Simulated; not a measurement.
# Angle-resolved view of monolayer T-MgI2, strain +1 %, part 2 of 2

Aim: the bands that angle-resolved photoemission would see on monolayer T-MgI2, strain +1 %, and the vacuum level. Spin–orbit coupling is left out of the bands unless a step names it.

DFT, PBEsol, plane-wave PAW, scalar-relativistic; PAW set soft_1.

So far, gap on the k-mesh (eV): step 2 (relaxation) 3.66.

## (3) Layer-resolved bands, DOS and potential

The main run: bands along the zone's path, the projected DOS and the planar potential.

The input, input.yaml:

```yaml
crystal:
  lattice:
    - [4.1814000002, 0.0, 0.0]
    - [-2.0907000001, 3.6211986235, 0.0]
    - [0.0, 0.0, 18.44]
  atoms:
    - { symbol: I, position: [0.3333333333, 0.6666666667, 0.589194096] }
    - { symbol: Mg, position: [0.0, 0.0, 0.5] }
    - { symbol: I, position: [0.6666666667, 0.3333333333, 0.410805904] }
kpoints:
  mp_grid: { grid: [6, 6, 1] }
scf:
  occupations: { method: fermi_dirac, width: 0.02 }
  n_extra_bands: 8
hamiltonian:
  xc: pbesol
  pseudopotentials: { kind: paw, paw: { folder: soft_1 }, xc_functional: pbe }
output:
  forces: true
  write_potential: true
  volumetric_format: []
  dos:
    projected: true
    de: 0.05
    e_range: [-30, 12]
    method: { smearing: { sigma: 0.12, scheme: gaussian } }
  eigenstates:
    kpoints:
      - [0.33333333, 0.33333333, 0.0]
      - [0.31666667, 0.31666667, 0.0]
      - [0.3, 0.3, 0.0]
      - [0.28333333, 0.28333333, 0.0]
      - [0.26666667, 0.26666667, 0.0]
      - [0.25, 0.25, 0.0]
      # [... 40 more points ...]
      - [0.36666667, 0.26666667, 0.0]
      - [0.35, 0.3, 0.0]
    e_range: [-8.0, 6.0]
    unfold:
      supercell_matrix: [[1, 0, 0], [0, 1, 0], [0, 0, 1]]
      layers:
        axis: 3
        edges: [0.193886, 0.433104, 0.467462, 0.532538, 0.566896, 0.806113]
```

Started as:

```
dft run input.yaml --threads 4 --pin off --max-ram 11264MiB --backend cpu --events-out ev --progress --plain --runs-dir out
```

Numbers of over 12 decimals in the logs are rounded to 6 here.

The log of the run:

```text
[...]
Crystal: 3 atoms, lattice volume = 279.213 Å³
Basis set: ecut = 420 eV, 5383 PW (Γ), exchange–correlation on 60×60×250 points (8 copies of the dense FFT grid, shifted against one another)
Bands: 30, of which v1, the nominal top of the filled ones, is band 22 counted from 1 (21 counted from 0)
Symmetry: 12 space group operations
[...]
k-points: 7 of 36
[...]
SCF iter   7: F=-16779.991839 eV  HF=-16779.991839 eV  |F-HF|=2.05e-8  |Δ(HF+E_count)|=   4.21e-7  Δρ=2.37e-6  dr2=1.41e-8  ethr=2.27e-10  ⟨swp⟩=15.4  Hψ=1630  notcnv=0
SCF 1 converged in 7 iterations: F = -16779.991839 eV  dr2 = 1.41e-8
[...]
NSCF: frozen V_eff on 48 k-points
SCF converged after 7 iterations
Free energy (F): -16779.991839 eV
[...]
Internal energy: -16779.991839 eV  (E = F + TS)
E sigma→0 (E₀):  -16779.991839 eV
Fermi energy:    -0.545179 eV
[...]
--- Forces (eV/Å), atoms counted from 1 ---
  atom   1  I      0.00000000     0.00000000     0.02140968
  atom   2  Mg     0.00000000    -0.00000000     0.00000000
  atom   3  I     -0.00000000    -0.00000000    -0.02140968
  max |Σ_I F_I| component: 4.63e-18 eV/Å
--- Band table (eV; the first three rows and the last of 7) ---
  k-point 0: bands = [... 18 lower, -2.6706, -2.6706, -2.3726, -2.3726, 1.6664, 2.4329, 3.7648, 3.8652, ... 4 higher]
  k-point 1: bands = [... 18 lower, -3.1265, -2.9637, -2.7898, -2.4457, 2.3286, 3.0767, 3.7788, 3.9011, ... 4 higher]
  k-point 2: bands = [... 18 lower, -3.7987, -3.3845, -2.8497, -2.6738, 1.7103, 3.1245, 3.7085, 4.6870, ... 4 higher]
  k-point 6: bands = [... 18 lower, -4.7910, -4.2337, -3.0527, -3.0527, 2.1750, 4.2143, 4.2143, 5.5367, ... 4 higher]
```

Wall time 5.2 s (4 threads of Arm Neoverse V1, shared host); peak memory 0.59 GiB.

The column dr2 measures how far the density is from self-consistency, as an energy; F and HF (Harris–Foulkes) agree once it is small.

This step gave:

```yaml
free_energy: -16779.9918 eV
fermi_energy: -0.5452 eV
gap_on_the_k_mesh: 3.661 eV
zero_of_energy: valence-band maximum
share_of_occupied_states_in_no_projected_shell: 0.0141 of the occupied states in the window
```

A(k,E), total over k along the path and E. Zero: valence-band maximum.

Ten even steps from '0' (0.02 eV⁻¹) to '9' (4.34 eV⁻¹), each cell a mean:
```
543234654568887655321111125655
001122456543333432333333452000
000000111231113332222233200000
222222222222322232100000000122
000000000023332100122100122110
000000000000000000001222210000
000000000000000000000000000000
000000000000000000000000000000
000000000000000000000000000000
000000000000000000000000000000
000000000000000000000000000000
000000112346764332211100000000
443334677899899976555555554444
223455324531112445444455533322
233333443100000023223222344332
554433310000000001321000001455
333333322222222222333333333333
222211000000000000012333333222
000000000000000000000000000000
000000000000000000000000000000
000000000000000000000000000000
000000000000000000000000000000
```
Columns: k along the path (Å⁻¹) from 0 to 2.37; rows upwards: E (eV) from -5.87 to 6.67.

A(k,E), top over k along the path and E. Zero: valence-band maximum.

Ten even steps from '0' (0.01 eV⁻¹) to '9' (1.44 eV⁻¹), each cell a mean:
```
432224543445555444321111124544
000122355432223322223333342000
000000011221012222222222200000
111111112212221221100000000111
000000000012221000111100011100
000000000000000000000111100000
000000000000000000000000000000
000000000000000000000000000000
000000000000000000000000000000
000000000000000000000000000000
000000000000000000000000000000
000000112356775432211100000000
443334688899899976555555554444
223565324421112445444455433322
233323342100000022222222244332
544333210000000001221000001345
333322222221112222223322223333
122110000000000000012222222221
000000000000000000000000000000
000000000000000000000000000000
000000000000000000000000000000
000000000000000000000000000000
```
Columns: k along the path (Å⁻¹) from 0 to 2.37; rows upwards: E (eV) from -5.87 to 6.67.

A(k,E), middle over k along the path and E. Zero: valence-band maximum.

Ten even steps from '0' (0.00 eV⁻¹) to '9' (0.75 eV⁻¹), each cell a mean:
```
875445653458986444321111127988
011333456531112332334444563110
000011122221012332222222210000
555555443322222334210000001345
111100000022222101243211144321
000000000000000000001344310000
000000000000000000000000000000
000000000000000000000000000000
000000000000000000000000000000
000000000000000000000000000000
000000000000000000000000000000
000000000112221110000000000000
332222333445455433333333333333
122222112310001222233344432211
111223332000000012112222233211
444433210000000001221000001344
333333444444444444433222222333
222211000111111100012333333222
000000000000000000000000000000
000000000000000000000000000000
000000000000000000000000000000
000000000000000000000000000000
```
Columns: k along the path (Å⁻¹) from 0 to 2.37; rows upwards: E (eV) from -5.87 to 6.67.

Peaks of A(k,E) at the labelled points: for each region the eleven nearest the zero at most, each over 6 % of that point's highest, and the highest may be left out; weight and spread sum the levels within three half widths or 0.3 eV, so near peaks share levels. Peaks of the spectral function, the first 40 of 58 rows:

```tsv
point	weight on	E (eV)	A (1/eV)	weight near the peak	rms spread of levels (eV)
K	total	-3.11	2.359	1	0
K	total	-2.41	4.511	2	0
K	total	-1.87	2.507	1	0
K	total	-0.67	4.309	2	0
K	total	4.55	2.152	1	0
K	total	6.59	4.26	2	0
K	top	-3.11	0.637	0.267	0
K	top	-2.41	1.315	0.579	0
K	top	-1.87	0.889	0.366	0
K	top	-0.67	1.384	0.643	0
K	top	4.55	0.528	0.245	0
K	top	6.59	1.134	0.533	0
K	middle	-3.11	0.405	0.173	0
K	middle	-2.41	0.773	0.352	0
K	middle	-0.67	0.552	0.256	0
K	middle	4.55	0.75	0.35	0
K	middle	6.59	1.276	0.599	0
Γ	total	-2.93	2.158	1	0
Γ	total	-0.29	5.677	5	0.208
Γ	total	-0.01	5.302	4	0.149
Γ	total	4.05	2.249	1	0
Γ	total	4.81	2.295	1	0
Γ	total	6.19	4.273	2	0.05
Γ	total	6.67	4.818	3	0.206
Γ	top	-2.93	0.548	0.253	0
Γ	top	-0.29	1.91	1.688	0.206
Γ	top	-0.01	1.862	1.387	0.149
Γ	top	4.05	0.598	0.266	0
Γ	top	4.81	0.628	0.275	0
Γ	top	6.21	1.217	0.59	0.05
Γ	top	6.67	0.893	0.694	0.219
Γ	middle	-2.93	0.655	0.308	0
Γ	middle	-0.31	0.478	0.408	0.211
Γ	middle	-0.03	0.347	0.285	0.147
Γ	middle	4.05	0.372	0.167	0
Γ	middle	4.81	0.321	0.139	0
Γ	middle	6.67	1.512	0.736	0.091
M	total	-3.47	2.265	1	0
M	total	-2.83	2.291	1	0
M	total	-1.23	3.994	2	0.053
```

The DOS has structure finer than the step of the table below, so its rows give means over 1 eV, whole bins alone (the curve runs from -13.6 to 7.35 eV). Peaks (eV: height): total -11.1: 8.80, -0.4: 8.30, 6.2: 8.60, 7.3: 8.29; I 5p -2.5: 3.37, -1.7: 3.19, -1.3: 5.96, -0.4: 8.21; I 5s -11.1: 8.67; Mg 3s -3.2: 0.842, 3.7: 0.427, 4.4: 1.65, 4.8: 1.19; Mg 3p* 5.5: 3.32, 6.2: 8.11, 6.8: 5.69, 7.3: 8.10.

* holds the states left over by the projection beside any projected weight of its own. DOS against E, zero at the valence-band maximum; means over each step; values in states/eV/cell:

```tsv
E (eV)	total	I 5p	I 5s	Mg 3s	Mg 3p*
-13	0	0	0	0	0
-12	0.625	0.00585	0.530	0.0885	3.1e-4
-11	3.38	0.0183	3.29	0.0629	0.00509
-10	0	0	0	0	0
-9	0	0	0	0	0
-8	0	0	0	0	0
-7	0	0	0	0	0
-6	0	0	0	0	0
-5	0	0	0	0	0
-4	0.0720	0.0525	7.9e-4	0.0182	4.8e-4
-3	2.84	2.27	0.0835	0.449	0.0382
-2	2.04	1.96	0.00468	0.0161	0.0645
-1	4.74	4.62	0.00847	0.0162	0.0934
0	2.31	2.28	3.9e-4	5.2e-4	0.0234
1	0	0	0	0	0
2	0	0	0	0	0
3	0.0122	0.00265	1.4e-4	0.00710	0.00234
4	1.18	0.282	0.0228	0.616	0.262
5	1.36	0.213	0.0390	0.424	0.684
6	3.44	0.0851	0.00806	0.0939	3.26
```

This run's widths, added to any smearing of the DOS itself: Gaussian 0.3 eV, Lorentzian 0.1 eV plus 0.08 an eV of depth. The intensity by binding energy, zero at the valence-band maximum; values in % of the maximum within 13 eV:

```tsv
binding energy (eV)	21.2 eV	150 eV	1486.7 eV	5950 eV	8047.8 eV
-1.0	1.32	1.47	1.41	1.45	1.47
-0.5	3.04	3.20	3.14	3.18	3.20
0.0	27.6	27.7	27.7	27.7	27.7
0.5	97.9	97.8	97.9	97.9	97.9
1.0	55.5	55.9	55.7	55.7	55.8
1.5	49.0	49.7	49.3	49.3	49.3
2.0	30.7	31.5	31.0	31.1	31.1
2.5	35.4	37.9	36.6	36.8	37.0
3.0	31.8	38.6	34.8	34.9	35.3
3.5	13.0	16.2	14.3	14.2	14.3
4.0	3.06	3.96	3.51	3.59	3.66
4.5	1.35	1.96	1.71	1.82	1.90
5.0	0.810	1.40	1.17	1.32	1.40
5.5	0.552	1.19	0.959	1.13	1.22
6.0	0.405	1.13	0.879	1.08	1.19
6.5	0.311	1.18	0.881	1.13	1.27
7.0	0.248	1.31	0.953	1.27	1.43
7.5	0.202	1.56	1.10	1.51	1.72
8.0	0.169	1.96	1.36	1.90	2.18
8.5	0.143	2.64	1.81	2.56	2.95
9.0	0.123	3.83	2.60	3.72	4.31
9.5	0.106	6.19	4.17	6.01	6.97
10.0	0.0933	11.7	7.84	11.3	13.2
10.5	-	27.3	18.3	26.5	30.9
11.0	-	58.3	39.0	56.7	65.9
11.5	-	52.7	35.2	51.0	59.3
12.0	-	25.6	17.1	24.6	28.6
12.5	-	11.4	7.62	11.0	12.8
13.0	-	6.03	4.03	5.81	6.75
13.5	-	3.69	2.47	3.56	4.13
```

Maxima picked by a test of local sharpness, so broad peaks and shoulders can be missing; peaks within 0.45 eV of a curve's cut are left out. Valence peaks, by row:

```tsv
photon energy (eV)	binding energy (eV)	height (% of the maximum within 13 eV)	main shell	its share (%)
21.2	2.673	38.55	I 5p	99.45
21.2	1.323	54.9	I 5p	99.92
21.2	0.5726	100	I 5p	99.96
150	11.17	63.3	I 5s	98.54
150	2.723	43.28	I 5p	87.15
150	1.323	55.52	I 5p	97.88
150	0.5726	100	I 5p	99.03
1487	11.17	42.34	I 5s	98.83
1487	2.723	40.66	I 5p	93.36
1487	1.323	55.12	I 5p	99.22
1487	0.5726	100	I 5p	99.66
5950	11.17	61.48	I 5s	99.36
5950	2.723	40.97	I 5p	92.58
5950	1.323	55.17	I 5p	99.06
5950	0.5726	100	I 5p	99.59
8048	11.17	71.51	I 5s	99.47
8048	2.723	41.31	I 5p	91.76
8048	1.323	55.21	I 5p	98.93
8048	0.5726	100	I 5p	99.53
```

From the valence-band maximum. Table of planar mean, electrostatic potential by z:

```tsv
z (Å)	planar mean, electrostatic potential (eV)
0.0	6.49
0.5	6.49
1.0	6.49
1.5	6.49
2.0	6.49
2.5	6.49
3.0	6.49
3.5	6.49
4.0	6.49
4.5	6.49
5.0	6.47
5.5	6.38
6.0	6.00
6.5	4.30
7.0	-1.74
7.5	-3.60
8.0	-4.03
8.5	-1.08
9.0	-4.37
9.5	-3.80
10.0	-1.34
10.5	-4.10
11.0	-3.54
11.5	-1.16
12.0	4.64
12.5	6.08
13.0	6.40
13.5	6.47
14.0	6.49
14.5	6.49
15.0	6.49
15.5	6.49
16.0	6.49
16.5	6.49
17.0	6.49
17.5	6.49
18.0	6.49
```

Shapes are the site's partial DOS without matrix elements, which overweights lines from ligand s bands. The intensity, Mg L2,3 by emission energy less the core level's binding energy, zero at the valence-band maximum; read off at these points:

```tsv
emission energy less the core level's binding energy (eV)	intensity, Mg L2,3 (% of the unpolarised maximum)
-13.50	1.20
-13.00	2.11
-12.50	4.56
-12.00	11.4
-11.50	16.8
-11.00	10.1
-10.50	4.09
-10.00	1.96
-9.50	1.17
-9.00	0.802
-8.50	0.614
-8.00	0.515
-7.50	0.471
-7.00	0.469
-6.50	0.509
-6.00	0.607
-5.50	0.803
-5.00	1.21
-4.50	2.25
-4.00	6.55
-3.50	46.8
-3.15	98.9
-3.00	95.3
-2.50	21.3
-2.00	6.34
-1.50	5.81
-1.00	3.39
-0.50	2.52
0.00	0.511
0.50	0.354
1.00	0.270
```

Window up to 7.4 eV. Shell moments, by row:

```tsv
element	shell	occupied states an atom	centre of occupied part (eV)	rms width of occupied part (eV)	centre up to the window's top (eV)	rms width up to the window's top (eV)
I	5s	1.958	-11.02	1.348	-10.73	2.517
I	5p	5.603	-1.411	1.074	-1.054	1.814
Mg	3s	0.6511	-4.973	3.642	1.2	5.114
Mg	3p*	0.2254	-1.755	1.689	6.268	1.495
```

Shapes are the site's partial DOS without matrix elements, which overweights lines from ligand s bands. Emission peaks, by row:

```tsv
line	energy (eV)	height (%)
Mg L2,3	-11.57	16.94
Mg L2,3	-3.123	100
Mg L2,3	-1.773	7.956
Mg L2,3	-0.7726	5.526
```

Recipe: projected DOS times atomic cross section and asymmetry factor (unpolarised light, 54.7° from the beam), occupied states only, Fermi edge at 20 K, a Lorentzian width of 0.1 eV growing by 0.08 eV per eV of binding energy, and a resolution of 0.3 eV. Each atom is damped by exp[−depth/(λ cos θ)], θ = 75° from the normal, λ from the universal curve. Curves are cut 10 eV under the photon energy, above any shell that the free atom's threshold puts out of reach, or at the lower edge of the window: 10.1 eV at 21.2 eV, 13.7 eV at 150 eV, 13.7 eV at 1486.7 eV, 13.7 eV at 5950 eV and 13.7 eV at 8047.8 eV. A star in tables and legends marks shells that hold the states left over by the projection (1.4 % of the filled ones), a stand-in for orbitals that the files don't project on. Matrix elements of the solid and inelastic losses aren't modelled, nor non-dipole terms, which matter above 3 keV.

How the area divides among the shells (%):

```tsv
shell	21.2 eV	150 eV	1486.7 eV	5950 eV	8047.8 eV
I 5s	0.0	38.7	30.2	38.9	42.6
I 5p	99.7	58.7	68.8	60.6	57.0
Mg 3s	0.2	2.2	0.9	0.4	0.4
```

Regions along c: top from 10.5 to 14.9 Å, middle from 8.6 to 9.8 Å.

States with weight above 0.08 nearest the zero at K of the zone, within the window kept, -3.5 to 6.7 eV (levels that the program groups as degenerate share a row):

```tsv
E (eV)	weight, total	weight, top	weight, middle
-3.11	1.00	0.27	0.17
-2.42	2.00	0.58	0.35
-1.86	1.00	0.37	0.04
-0.68	2.00	0.64	0.26
4.55	1.00	0.24	0.35
6.59	2.00	0.53	0.60
```

States with weight above 0.08 nearest the zero at Γ of the zone, within the window kept, -3.5 to 6.7 eV (levels that the program groups as degenerate share a row):

```tsv
E (eV)	weight, total	weight, top	weight, middle
-2.93	1.00	0.25	0.31
-0.55	1.00	0.30	0.12
-0.30	2.00	0.67	0.17
0.00	2.00	0.71	0.12
4.04	1.00	0.27	0.17
4.81	1.00	0.28	0.14
6.14	1.00	0.25	0.04
6.24	1.00	0.34	0.03
6.67	2.00	0.35	0.70
```

States with weight above 0.08 nearest the zero at M of the zone, within the window kept, -3.5 to 6.7 eV (levels that the program groups as degenerate share a row):

```tsv
E (eV)	weight, total	weight, top	weight, middle
-3.47	1.00	0.28	0.17
-2.83	1.00	0.31	0.14
-1.29	1.00	0.30	0.18
-1.19	1.00	0.31	0.12
-0.63	1.00	0.30	0.16
-0.42	1.00	0.37	0.03
3.66	1.00	0.22	0.29
5.46	1.00	0.30	0.14
5.74	1.00	0.28	0.23
```

The largest force component on a free atom is 0.021 eV/Å, so the atoms are at rest for these settings too.

## (4) What came out

| Property | Result |
| --- | --- |
| ionisation potential | 6.49 eV |
| electron affinity (Kohn–Sham) | 2.83 eV |

The valence top of monolayer T-MgI2, strain +1 % lies 6.49 eV below the vacuum and the lowest empty level 2.83 eV. The gap on the path is indirect, from Γ to M. At 21.2 eV the valence spectrum has its highest listed peaks within 9.65 eV at 0.6 eV (I 5p), 1.3 eV (I 5p) and 2.7 eV (I 5p). At 1486.7 eV the valence spectrum has its highest listed peaks within 13 eV at 0.6 eV (I 5p), 1.3 eV (I 5p), 2.7 eV (I 5p) and 11.2 eV (I 5s). The shell named is the one with most of the intensity, cross sections included, not always the one with most states there. In the main run, from 1486.7 eV towards hard X-rays the I 5s share grows by 12 points, as its cross section falls more slowly with photon energy than those of the shells it gains on. The strain counts from the parent's lattice, not from this functional's own. Spin–orbit coupling is left out, which matters for the heavy atoms here. The affinity uses the Kohn–Sham gap, which is too small, so the true affinity is lower and the true ionisation potential usually higher.

[Logs are printed without paths, hosts, clocks, repeated set-up lines and the standing remarks that a program may print on its own settings, such as how far it seeks lower states.]

[Hosts, paths, dates, database ids (printed as entryN), source tags and the programs' standing remarks are cut or masked in the printed files.]

[Maps of the electrostatic potential energy from the program leave out the sawtooth potential of an applied field or a dipole correction, so their vacuum need not be flat; work functions include it.]
